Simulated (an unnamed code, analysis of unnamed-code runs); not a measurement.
## V_Li (site 2) in Li9S3N (Pm-3m), charge 0

One charge state (0) of a vacancy in Li9S3N (Pm-3m), run in a cell of 104 host atoms with 1 Li taken out.

Method: plane-wave PAW DFT, PBEsol; relaxation and single points of a defect supercell, in the unnamed code.

## (1) Set-up

The cell holds 103 atoms: 71 Li, 24 S and 8 N. Its edges and angles: a = 10.909 Å, b = 10.909 Å, c = 10.909 Å, α = 90.0°, β = 90.0°, γ = 90.0°. It derives from Li9S3N (space group Pm-3m). Nearest the centre at fractional (0.750, 0.750, 0.750): Li97 at 2.67 Å, Li98 at 2.67 Å, Li99 at 2.67 Å, Li93 at 2.67 Å, Li92 at 2.67 Å, Li94 at 2.67 Å, Li95 at 2.67 Å, Li96 at 2.67 Å.

Known beforehand: the electronic dielectric constant, 4.54, and the static one, 11.18, from a response run on this crystal (DFPT, PBEsol) at that run's own cell.

The cell's shortest repeat is 10.9 Å.

The total moment is held at 1 μB.

## (2) Relaxation, PBEsol

Random displacements of about 0.05 Å break the site symmetry at the start, so that the relaxation can reach a distorted minimum if there is one. Forces are taken at the zone centre alone. The electron count is odd, so at least one spin is unpaired; this run locks the moment at 1 μB.

Contents of q0_M1.relax_smeared/input.yaml:

```yaml
crystal:
  lattice:
    - [5.45472802, 0.0, 0.0]
    - [0.0, 5.45472802, 0.0]
    - [0.0, 0.0, 5.45472802]
  atoms:
    - { symbol: Li, position: [0.78303726, 0.21696274, 0.78303726] }
    - { symbol: Li, position: [0.21696274, 0.21696274, 0.21696274] }
    - { symbol: Li, position: [0.78303726, 0.78303726, 0.78303726] }
    - { symbol: Li, position: [0.21696274, 0.78303726, 0.21696274] }
    - { symbol: Li, position: [0.78303726, 0.21696274, 0.21696274] }
    - { symbol: Li, position: [0.78303726, 0.78303726, 0.21696274] }
    - { symbol: Li, position: [0.5, 0.5, 0.5] }
    - { symbol: Li, position: [0.21696274, 0.78303726, 0.78303726] }
    - { symbol: Li, position: [0.21696274, 0.21696274, 0.78303726] }
    - { symbol: S, position: [0.5, 0.5, 0.0] }
    - { symbol: S, position: [0.0, 0.5, 0.5] }
    - { symbol: S, position: [0.5, 0.0, 0.5] }
    - { symbol: "N", position: [0.0, 0.0, 0.0] }
  supercell: [2, 2, 2]
  defects: [{ vacancy: 97 }]
basis:
  ecutwfc: 420
  xc_grid: 2
hamiltonian:
  xc: pbesol
kpoints:
  mp_grid: { grid: [1, 1, 1] }
magnetization:
  spin_polarized: true
  initial_magnetization: 1
  spin_locking: { lock_magnetization: hard }
scf:
  occupations: { method: fermi_dirac, width: 0.01 }
  max_iter: 100
output:
  forces: true
  charged_corrections: { epsilon: 4.54, static_epsilon: 11.18 }
relax:
  f_tol: 0.01
  max_steps: 80
  random_displacement: { amplitude: 0.05, seed: 4065 }
checkpoint:
  write: "../q0_M1.relax_smeared.run"
  compress: false
  write_wavefunctions: true
  write_every: 100000
```

Command:

```console
dft run input.yaml --threads 4 --pin off --max-ram 7536MiB --backend cpu --events-out ev --progress --plain --runs-dir out
```

Numbers of over 12 decimals in the logs are rounded to 6 here.

The log of the run:

```text
[... repeated set-up lines and file paths are left out, and long positions are rounded to six places ...]
Engine: dft, aarch64-unknown-linux-gnu
Pseudopotentials: kind: paw
Pseudopotential: Li, paw, valence charge 3, recommended cutoff 420 eV (normal), Li.paw
Pseudopotential: S, paw, valence charge 6, recommended cutoff 420 eV (normal), S.paw
Pseudopotential: N, paw, valence charge 5, recommended cutoff 420 eV (normal), N.paw
Functional definition: PBEsol
  exchange = pbesol_x
  correlation = pbesol_c
Crystal: 103 atoms, lattice volume = 1298.402 Å³
Basis set: ecut = 420 eV, 25413 PW (Γ), exchange–correlation on 150×150×150 points (8 copies of the dense FFT grid, shifted against one another)
Bands: 302, of which v1, the nominal top of the filled ones, is band 199 counted from 1 (198 counted from 0)
Symmetry: 1 space group operations
k-points: 1
Non-local potential: Li, projectors of the file, l = 0: 3, l = 1: 2, l = 2: 1
Non-local potential: S, projectors of the file, l = 0: 2, l = 1: 2, l = 2: 2
Non-local potential: N, projectors of the file, l = 0: 2, l = 1: 2, l = 2: 1
PAW form: soft (Blöchl's): semilocal exchange-correlation on the pseudo side does not see the compensation charge
PAW frozen core: S, regenerated for the run's functional, and the local potential with it (the file was generated under x = pbe(κ = 0.804, μ = 0.219515), c = pbe(β = 0.066725))
PAW frozen core: N, regenerated for the run's functional, and the local potential with it (the file was generated under x = pbe(κ = 0.804, μ = 0.219515), c = pbe(β = 0.066725))
PAW one-centre angular grid: Li, 110 points (default); XC on 64 Gauss nodes
PAW one-centre angular grid: S, 110 points (default); XC on 64 Gauss nodes
PAW one-centre angular grid: N, 110 points (default); XC on 64 Gauss nodes
Initial density: superposition of atomic densities (chi_scale 0.1, normalization cell, long waves kept (reshape's long-wave potential 0.10 eV rms))
Starting moments: Σ|m| = 1 μB on 103 of 103 sites
Initial wavefunctions: pseudopotential atomic-orbital guess
Functional: x = pbesol(κ = 0.804, μ = 0.123457), c = pbesol(β = 0.046)
SCF iter   1: F=—  HF=-38799.832039 eV  |F-HF|=—  |Δ(HF+E_count)|=         —  Δρ=2.16e-2 (↑2.00e-2 ↓2.16e-2)  dr2=5.16e1  dr2_m=6.10e-2  M=1.000 μB ∫|m|=1.012 μB  β_m=0.30  ethr=3.10e-3  ⟨swp⟩=6.0  Hψ=2632  notcnv=0  defer=166
preconditioner: auto → Resta (q_TF=auto, 2.239 Å⁻¹)  ε∞=3.4  [insulator: Δε(μ)=0.074 eV  Ē_g=10.580 eV  σ=0.010 eV  W_gap=0.95  n_scr=250 (ndim 8)  ℏωp=16.5 eV  f_vac=0.000  D(μ)=4.77/eV (n_scr^D=18)  ε∞_Penn≈3.4]
spin=Collinear: Resta preconditioning applied to the charge; magnetization (m = ρ↑ − ρ↓) channel mixes plain (no charge-response kernel on spin).
SCF iter   2: F=—  HF=-38789.715060 eV  |F-HF|=—  |Δ(HF+E_count)|=    1.01e1  Δρ=1.25e-2 (↑1.18e-2 ↓1.25e-2)  dr2=1.42e1  dr2_m=1.18e-2  M=1.000 μB ∫|m|=1.007 μB  β_m=0.42  ethr=3.10e-3  ⟨swp⟩=2.0  Hψ=968  notcnv=0  defer=190
SCF iter   3: F=—  HF=-38786.672161 eV  |F-HF|=—  |Δ(HF+E_count)|=    3.04e0  Δρ=7.51e-3 (↑7.00e-3 ↓7.51e-3)  dr2=3.91e0  dr2_m=7.76e-3  M=1.000 μB ∫|m|=1.029 μB  β_m=0.63  ethr=3.10e-3  ⟨swp⟩=2.0  Hψ=494  notcnv=0  defer=190
SCF iter   4: F=—  HF=-38785.659704 eV  |F-HF|=—  |Δ(HF+E_count)|=    1.01e0  Δρ=1.79e-3 (↑1.79e-3 ↓1.74e-3)  dr2=3.69e-1  dr2_m=1.33e-3  M=1.000 μB ∫|m|=1.084 μB  β_m=0.76  ethr=9.86e-4  ⟨swp⟩=2.0  Hψ=756  notcnv=0  defer=198
SCF iter   5: F=—  HF=-38785.645787 eV  |F-HF|=—  |Δ(HF+E_count)|=   1.39e-2  Δρ=1.44e-3 (↑8.71e-4 ↓1.44e-3)  dr2=1.51e-1  dr2_m=2.28e-3  M=1.000 μB ∫|m|=1.105 μB  β_m=0.82  ethr=9.29e-5  ⟨swp⟩=2.0  Hψ=615  notcnv=0  defer=198
SCF iter   6: F=—  HF=-38785.661652 eV  |F-HF|=—  |Δ(HF+E_count)|=   1.59e-2  Δρ=2.63e-3 (↑8.03e-4 ↓2.63e-3)  dr2=2.97e-1  dr2_m=1.23e-2  M=1.000 μB ∫|m|=1.115 μB  β_m=0.59  ethr=3.80e-5  ⟨swp⟩=2.0  Hψ=624  notcnv=0  defer=198
SCF iter   7: F=—  HF=-38785.641712 eV  |F-HF|=—  |Δ(HF+E_count)|=   1.99e-2  Δρ=4.07e-4 (↑2.68e-4 ↓4.07e-4)  dr2=2.88e-2  dr2_m=1.81e-4  M=1.000 μB ∫|m|=1.104 μB  β_m=0.68  ethr=3.80e-5  ⟨swp⟩=2.0  Hψ=885  notcnv=0  defer=198
SCF iter   8: F=—  HF=-38785.639877 eV  |F-HF|=—  |Δ(HF+E_count)|=   1.83e-3  Δρ=3.78e-4 (↑2.17e-4 ↓3.78e-4)  dr2=1.78e-2  dr2_m=1.81e-4  M=1.000 μB ∫|m|=1.105 μB  β_m=0.64  ethr=7.26e-6  ⟨swp⟩=2.0  Hψ=622  notcnv=0  defer=198
SCF iter   9: F=—  HF=-38785.637312 eV  |F-HF|=—  |Δ(HF+E_count)|=   2.56e-3  Δρ=1.55e-4 (↑1.24e-4 ↓1.55e-4)  dr2=6.16e-3  dr2_m=2.31e-5  M=1.000 μB ∫|m|=1.105 μB  β_m=0.76  ethr=4.49e-6  ⟨swp⟩=2.0  Hψ=617  notcnv=0  defer=198
SCF iter  10: F=—  HF=-38785.636259 eV  |F-HF|=—  |Δ(HF+E_count)|=   1.05e-3  Δρ=1.56e-4 (↑1.04e-4 ↓1.56e-4)  dr2=2.19e-3  dr2_m=1.82e-5  M=1.000 μB ∫|m|=1.104 μB  β_m=0.73  ethr=1.55e-6  ⟨swp⟩=2.0  Hψ=617  notcnv=0  defer=198
SCF iter  11: F=—  HF=-38785.635158 eV  |F-HF|=—  |Δ(HF+E_count)|=   1.10e-3  Δρ=1.43e-4 (↑8.78e-5 ↓1.43e-4)  dr2=1.37e-3  dr2_m=1.77e-5  M=1.000 μB ∫|m|=1.104 μB  β_m=0.62  ethr=5.51e-7  ⟨swp⟩=2.0  Hψ=810  notcnv=0  defer=198
SCF iter  12: F=—  HF=-38785.635040 eV  |F-HF|=—  |Δ(HF+E_count)|=   1.18e-4  Δρ=3.84e-5 (↑2.80e-5 ↓3.84e-5)  dr2=1.32e-4  dr2_m=2.48e-6  M=1.000 μB ∫|m|=1.104 μB  β_m=0.78  ethr=3.45e-7  ⟨swp⟩=2.0  Hψ=610  notcnv=0  defer=198
SCF iter  13: F=—  HF=-38785.635047 eV  |F-HF|=—  |Δ(HF+E_count)|=   6.54e-6  Δρ=2.74e-5 (↑1.78e-5 ↓2.74e-5)  dr2=5.89e-5  dr2_m=9.66e-7  M=1.000 μB ∫|m|=1.104 μB  β_m=0.82  ethr=3.33e-8  ⟨swp⟩=2.0  Hψ=609  notcnv=0  defer=198
SCF iter  14: F=—  HF=-38785.635049 eV  |F-HF|=—  |Δ(HF+E_count)|=   1.95e-6  Δρ=3.02e-5 (↑1.77e-5 ↓3.02e-5)  dr2=5.21e-5  dr2_m=8.18e-7  M=1.000 μB ∫|m|=1.104 μB  β_m=0.68  ethr=1.48e-8  ⟨swp⟩=2.0  Hψ=615  notcnv=0  defer=198
SCF iter  15: F=—  HF=-38785.635043 eV  |F-HF|=—  |Δ(HF+E_count)|=   5.54e-6  Δρ=9.54e-6 (↑6.91e-6 ↓9.54e-6)  dr2=9.18e-6  dr2_m=9.70e-8  M=1.000 μB ∫|m|=1.104 μB  β_m=0.73  ethr=1.31e-8  ⟨swp⟩=2.0  Hψ=615  notcnv=0  defer=198
SCF iter  16: F=—  HF=-38785.635043 eV  |F-HF|=—  |Δ(HF+E_count)|=   1.62e-7  Δρ=1.42e-5 (↑4.77e-6 ↓1.42e-5)  dr2=8.94e-6  dr2_m=3.90e-7  M=1.000 μB ∫|m|=1.104 μB  β_m=0.63  ethr=2.31e-9  ⟨swp⟩=2.0  Hψ=614  notcnv=0  defer=198
SCF iter  17: F=—  HF=-38785.635043 eV  |F-HF|=—  |Δ(HF+E_count)|=   5.08e-7  Δρ=6.48e-6 (↑3.20e-6 ↓6.48e-6)  dr2=2.14e-6  dr2_m=6.58e-8  M=1.000 μB ∫|m|=1.104 μB  β_m=0.57  ethr=6.30e-10  ⟨swp⟩=1.0  Hψ=1227  notcnv=0
SCF iter  18: F=—  HF=-38785.635042 eV  |F-HF|=—  |Δ(HF+E_count)|=   1.30e-7  Δρ=3.30e-6 (↑1.82e-6 ↓3.30e-6)  dr2=6.43e-7  dr2_m=2.18e-8  M=1.000 μB ∫|m|=1.104 μB  β_m=0.60  ethr=5.39e-10  ⟨swp⟩=3.0  Hψ=1028  notcnv=0
SCF iter  19: F=—  HF=-38785.635042 eV  |F-HF|=—  |Δ(HF+E_count)|=   2.37e-8  Δρ=2.25e-6 (↑1.19e-6 ↓2.25e-6)  dr2=3.00e-7  dr2_m=1.17e-8  M=1.000 μB ∫|m|=1.104 μB  β_m=0.67  ethr=1.62e-10  ⟨swp⟩=2.0  Hψ=892  notcnv=0
SCF iter  20: F=-38785.635042 eV  HF=-38785.635042 eV  |F-HF|=9.98e-8  |Δ(HF+E_count)|=   6.05e-9  Δρ=1.15e-6 (↑7.54e-7 ↓1.15e-6)  dr2=1.18e-7  dr2_m=1.74e-9  M=1.000 μB ∫|m|=1.104 μB  ethr=7.56e-11  ⟨swp⟩=2.0  Hψ=1008  notcnv=0
SCF 1 converged in 20 iterations: F = -38785.635042 eV  dr2 = 1.18e-7
  greatest PAW one-centre occupation: 1.000 electrons in one spin orbital (limit 2), on the Li atom at site 43 (counted from 0), in its partial waves of l = 0
relax step   1: F+E_penalty+E_count = -38785.63504224 eV  Δ(F+E_penalty+E_count) = +0.000e0 eV  max|allowed force component| = 8.980e-1 eV/Å  Δτ_max = 0.0000 Å  (20 SCF iters, dr2 threshold 2.50e-6 eV, accepted)
[... the SCF cycles and remarks between the steps are left out from here to the last step ...]
relax step   2: F+E_penalty+E_count = -38786.55077392 eV  Δ(F+E_penalty+E_count) = -9.157e-1 eV  max|allowed force component| = 2.995e-1 eV/Å  Δτ_max = 0.1634 Å  (11 SCF iters, dr2 threshold 5.04e-5 eV, accepted)
relax step   3: F+E_penalty+E_count = -38786.71542903 eV  Δ(F+E_penalty+E_count) = -1.647e-1 eV  max|allowed force component| = 1.750e-2 eV/Å  Δτ_max = 0.1098 Å  (9 SCF iters, dr2 threshold 5.61e-6 eV, accepted)
SCF iter   1: F=—  HF=-38786.718263 eV  |F-HF|=—  |Δ(HF+E_count)|=         —  Δρ=2.23e-4 (↑1.71e-4 ↓2.23e-4)  dr2=3.20e-3  dr2_m=3.20e-5  M=1.000 μB ∫|m|=1.096 μB  β_m=0.30  ethr=8.33e-6  ⟨swp⟩=5.0  Hψ=1470  notcnv=0  defer=198
SCF iter   2: F=—  HF=-38786.717847 eV  |F-HF|=—  |Δ(HF+E_count)|=   4.16e-4  Δρ=1.44e-4 (↑8.27e-5 ↓1.44e-4)  dr2=1.01e-3  dr2_m=2.43e-5  M=1.000 μB ∫|m|=1.096 μB  β_m=0.32  ethr=8.07e-7  ⟨swp⟩=2.0  Hψ=886  notcnv=0  defer=198
SCF iter   3: F=—  HF=-38786.717827 eV  |F-HF|=—  |Δ(HF+E_count)|=   2.04e-5  Δρ=1.66e-4 (↑6.17e-5 ↓1.66e-4)  dr2=1.28e-3  dr2_m=5.04e-5  M=1.000 μB ∫|m|=1.097 μB  β_m=0.27  ethr=2.54e-7  ⟨swp⟩=2.0  Hψ=610  notcnv=0  defer=198
SCF iter   4: F=—  HF=-38786.717749 eV  |F-HF|=—  |Δ(HF+E_count)|=   7.77e-5  Δρ=5.02e-5 (↑4.25e-5 ↓5.02e-5)  dr2=1.02e-4  dr2_m=1.36e-6  M=1.000 μB ∫|m|=1.096 μB  β_m=0.41  ethr=2.54e-7  ⟨swp⟩=2.0  Hψ=454  notcnv=0  defer=198
SCF iter   5: F=—  HF=-38786.717747 eV  |F-HF|=—  |Δ(HF+E_count)|=   1.83e-6  Δρ=1.44e-5 (↑9.83e-6 ↓1.44e-5)  dr2=1.19e-5  dr2_m=1.61e-7  M=1.000 μB ∫|m|=1.096 μB  β_m=0.41  ethr=2.57e-8  ⟨swp⟩=2.0  Hψ=614  notcnv=0  defer=198
SCF iter   6: F=—  HF=-38786.716798 eV  |F-HF|=—  |Δ(HF+E_count)|=   9.50e-4  Δρ=6.91e-6 (↑5.33e-6 ↓6.91e-6)  dr2=2.87e-6  dr2_m=3.77e-8  M=1.000 μB ∫|m|=1.096 μB  β_m=0.46  ethr=3.00e-9  ⟨swp⟩=2.0  Hψ=614  notcnv=0  defer=198
SCF iter   7: F=—  HF=-38786.716797 eV  |F-HF|=—  |Δ(HF+E_count)|=   3.24e-7  Δρ=2.68e-6 (↑2.19e-6 ↓2.68e-6)  dr2=3.70e-7  dr2_m=5.97e-9  M=1.000 μB ∫|m|=1.096 μB  β_m=0.60  ethr=7.24e-10  ⟨swp⟩=2.0  Hψ=532  notcnv=0  defer=198
SCF iter   8: F=—  HF=-38786.716797 eV  |F-HF|=—  |Δ(HF+E_count)|=   4.27e-8  Δρ=2.65e-6 (↑1.41e-6 ↓2.65e-6)  dr2=3.77e-7  dr2_m=6.77e-9  M=1.000 μB ∫|m|=1.096 μB  β_m=0.47  ethr=2.52e-11  ⟨swp⟩=3.0  Hψ=1250  notcnv=0
SCF iter   9: F=-38786.716797 eV  HF=-38786.716797 eV  |F-HF|=4.07e-9  |Δ(HF+E_count)|=   3.14e-8  Δρ=4.77e-7 (↑4.16e-7 ↓4.77e-7)  dr2=6.60e-9  dr2_m=1.92e-10  M=1.000 μB ∫|m|=1.096 μB  ethr=2.52e-11  ⟨swp⟩=1.0  Hψ=1226  notcnv=0
SCF 4 converged in 9 iterations: F = -38786.716797 eV  dr2 = 6.60e-9
relax step   4: F+E_penalty+E_count = -38786.71679743 eV  Δ(F+E_penalty+E_count) = -1.368e-3 eV  max|allowed force component| = 2.206e-3 eV/Å  Δτ_max = 0.0087 Å  (9 SCF iters, accepted)
NSCF: frozen V_eff on 1 k-points
the band table was solved once a step of the walk had ended and its energy, with any forces and stress, was formed, with the checks that follow a solve (2534 applications of the Hamiltonian). They found nothing against the state; [...]
SCF converged after 9 iterations
Stability checked in part: among states of this total moment the steps that led to this state did not find it unstable. No probe was made; neither looks for a lower state of another moment (fixed_total_moment; see scf.lower_state_search)
Magnetization: 1.0000 μB (199.0000 up, 198.0000 down)
Absolute magnetization: 1.0962 μB (∫|ρ↑−ρ↓|, with the PAW one-centre terms)
Spin contamination: 0.0011 ħ² per cell (⟨S²⟩ above its minimum at these occupations)
Per-site moments (μB) at R_I (Å): [(0.000423914, 0.848535), (0.000422242, 0.848466), (0.000419964, 0.848549), [... 100 left out ...]
Free energy (F): -38786.716797 eV
Harris-Foulkes:  -38786.716797 eV  (|F-HF|=4.07e-9)
Internal energy: -38786.697702 eV  (E = F + TS)
E sigma→0 (E₀):  -38786.707249 eV
Entropy (-TS):   -0.019096 eV (-0.185 meV/atom)
Fermi energy:    3.614872 (↑ 4.776275, ↓ 3.614872) eV
--- Per-component energies (eV) ---
  E_band       = -5891.793083
  E_kinetic    = 5229.925976
  E_local      = -12698.089671  (includes V_loc(G=0)·N_el)
  E_nonlocal   = -1301.885441
  E_hartree    = 3865.161483
  E_xc         = -3588.408666
  E_vxc        = -3751.845479  (∫ρ·V_xc dr)
  E_paw        = -16390.888686  (= ΣΔE_a)
  E_vpaw       = -1100.223253  (= ΣTr[D̂ρ^β])
  E_aug_tail   = 0.001900  (compensation charges beyond the density's cutoff)
  E_ewald      = -13904.226171
  E_core_change = 1.711574  (= ΣΔE_core)
  E_smearing   = -0.019096  (= −TS)
  E_closure    = -0.000000  (closes the sum)
  Σ components = -38786.716797   (vs F -38786.716797, Δ=0.00e0)
--- Forces (eV/Å), atoms counted from 1 ---
  atom   1  Li    -0.00070851     0.00002449    -0.00001900
  atom   2  Li     0.00047470     0.00032532     0.00042276
  [... 47 atoms left out ...]
  atom  50  S      0.00142856     0.00005037     0.00022755
  [... 41 atoms left out ...]
  atom  92  Li    -0.00066058     0.00048085    -0.00076998
  atom  93  Li     0.00104984     0.00101476     0.00091505
  atom  94  Li    -0.00085954    -0.00053520    -0.00058848
  atom  95  Li     0.00070080    -0.00080413     0.00054339
  atom  96  Li    -0.00106811     0.00085739     0.00076956
  atom  97  Li    -0.00179357    -0.00154310     0.00135581
  atom  98  Li     0.00071154    -0.00082120    -0.00060774
  atom  99  Li     0.00093729     0.00076438    -0.00078257
  [... 2 atoms left out ...]
  atom 102  S      0.00009663    -0.00088363     0.00020817
  [... 1 atom left out ...]
  max |Σ_I F_I| component: 5.74e-6 eV/Å
--- Band table (eV) ---
  k-point 0 ↑: bands = ["-41.6433", "-41.5928", "-41.5927", "-41.5927", [... 294 left out ...] "11.2837", "11.2856", "11.2857", "11.2857"]
  k-point 0 ↓: bands = ["-41.6435", "-41.5930", "-41.5929", "-41.5929", [... 294 left out ...] "11.2874", "11.2904", "11.2905", "11.2906"]
--- Relaxed structure (4 steps of the walk, 4 accepted, 0 SCFs on fresh bases) ---
  F+E_penalty+E_count = -38786.71679743 eV   max|allowed force component| = 2.206e-3 eV/Å
  atoms:
    - { symbol: Li, position: [0.391290, 0.108384, 0.391857] }
    - { symbol: Li, position: [0.108366, 0.108353, 0.108944] }
    [... 47 atoms left out ...]
    - { symbol: S, position: [0.008390, 0.749804, 0.750393] }
    [... 41 atoms left out ...]
    - { symbol: Li, position: [0.884082, 0.615547, 0.884677] }
    - { symbol: Li, position: [0.615542, 0.615521, 0.616121] }
    - { symbol: Li, position: [0.884098, 0.884078, 0.884661] }
    - { symbol: Li, position: [0.615585, 0.884082, 0.616144] }
    - { symbol: Li, position: [0.884104, 0.615541, 0.616131] }
    - { symbol: Li, position: [0.884149, 0.884131, 0.616102] }
    - { symbol: Li, position: [0.615570, 0.884085, 0.884667] }
    - { symbol: Li, position: [0.615537, 0.615530, 0.884685] }
    [... 2 atoms left out ...]
    - { symbol: S, position: [0.749819, 0.491226, 0.750404] }
    [... 1 atom left out ...]
```

Elapsed: 83 s, on 4 threads of Arm Neoverse V2, shared host; peak memory 2.4 GiB; 5.5 min of CPU time.

Step by step:

```csv
step,energy less that of the first step (eV),largest force component (eV/Å)
1,0.0000,0.8980
2,-0.9157,0.2995
3,-1.0804,0.0175
4,-1.0818,0.0022
```

The atoms that moved most (Å, from the sites as typed, ahead of the random displacement, the mean shift of all atoms taken out):

```csv
atom,dx,dy,dz,length
Li92,-0.079,0.079,-0.079,0.137
Li95,0.079,-0.079,0.079,0.137
Li98,0.079,-0.079,-0.079,0.137
Li94,-0.079,-0.079,-0.079,0.137
Li96,-0.079,0.079,0.079,0.137
Li99,0.079,0.079,-0.079,0.137
Li93,0.079,0.079,0.079,0.137
Li97,-0.078,-0.078,0.079,0.136
```

The largest force component ends at 0.0022 eV/Å, within the tolerance of 0.01 eV/Å. The energy fell by 1.08 eV, counted from the randomly displaced start.

Neighbours of the ideal centre at the end:

```csv
atom,distance (Å)
Li97,2.533
Li95,2.534
Li96,2.535
Li93,2.537
Li94,2.537
Li98,2.539
Li92,2.540
Li99,2.542
```

(Continued in part 2 of 2.)

[Logs are printed without paths, hosts, clocks, repeated set-up lines and the standing remarks that a program may print on its own settings, such as how far it seeks lower states.]

[Hosts, paths, dates, database ids (printed as entryN), source tags and the programs' standing remarks are cut or masked in the printed files.]

[A defect's name tells the site on which it was built; relaxed atoms can leave that site.]

[For some hosts the program warned that the k-mesh of the response run may be too coarse for force constants and the static dielectric constant; such warnings are not shown here.]
